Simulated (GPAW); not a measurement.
Records of electronic-structure calculations.

```
Cu2O (Cuprite): one start, several treatments of the self-energy
1.0
     4.26000    0.00000    0.00000
     0.00000    4.26000    0.00000
     0.00000    0.00000    4.26000
Cu O
4 2
Direct
  0.25000 0.25000 0.25000
  0.25000 0.75000 0.75000
  0.75000 0.75000 0.25000
  0.75000 0.25000 0.75000
  0.00000 0.00000 0.00000
  0.50000 0.50000 0.50000
# method: DFT, PBE, plane waves, PAW (and 1 further level or step)
# program: GPAW 26.7.0
# settings of one run: cutoff 600 eV, GPAW PAW setups 1.2.1 data release, 4×4×4 k-mesh, nbands 332
# cost: 3 runs, 12 min in all on 4 MPI ranks of AMD EPYC 9R45, shared host (the runs of this entry)
# notes: The database entry behind the starting cell differs from later determinations by our own check (0.1 to 0.3 % short, probably kX units). The cell and positions come from the Crystallography Open Database and are kept as given unless a step says otherwise. Limits: no spin polarisation. Bands and cutoff are finite, so the gap is not at the basis limit. The miss can reach some tenths of an eV and take either sign; the mesh is an error of its own. The 4×4×4 mesh is coarse for this cell, which bears on the long-range parts of exchange and screening.
# G0W0, Godby-Needs plasmon pole: 1.270 eV
# G0W0 with rALDA vertex: 1.414 eV
# known limits: not at the basis limit; d shell near the gap, gap tends to lie low; coarse k mesh
```

[Paths, hosts, dates, memory and timing lines, banners, echoed tables and standing remarks are left out of the program output.]

[Logs are printed without paths, hosts, clocks, repeated set-up lines and the standing remarks that a program may print on its own settings, such as how far it seeks lower states.]

[Runs of the session that timed out or met a known fault of the program may be left out.]

[Hosts, paths, dates, database ids (printed as entryN), source tags and the programs' standing remarks are cut or masked in the printed files.]
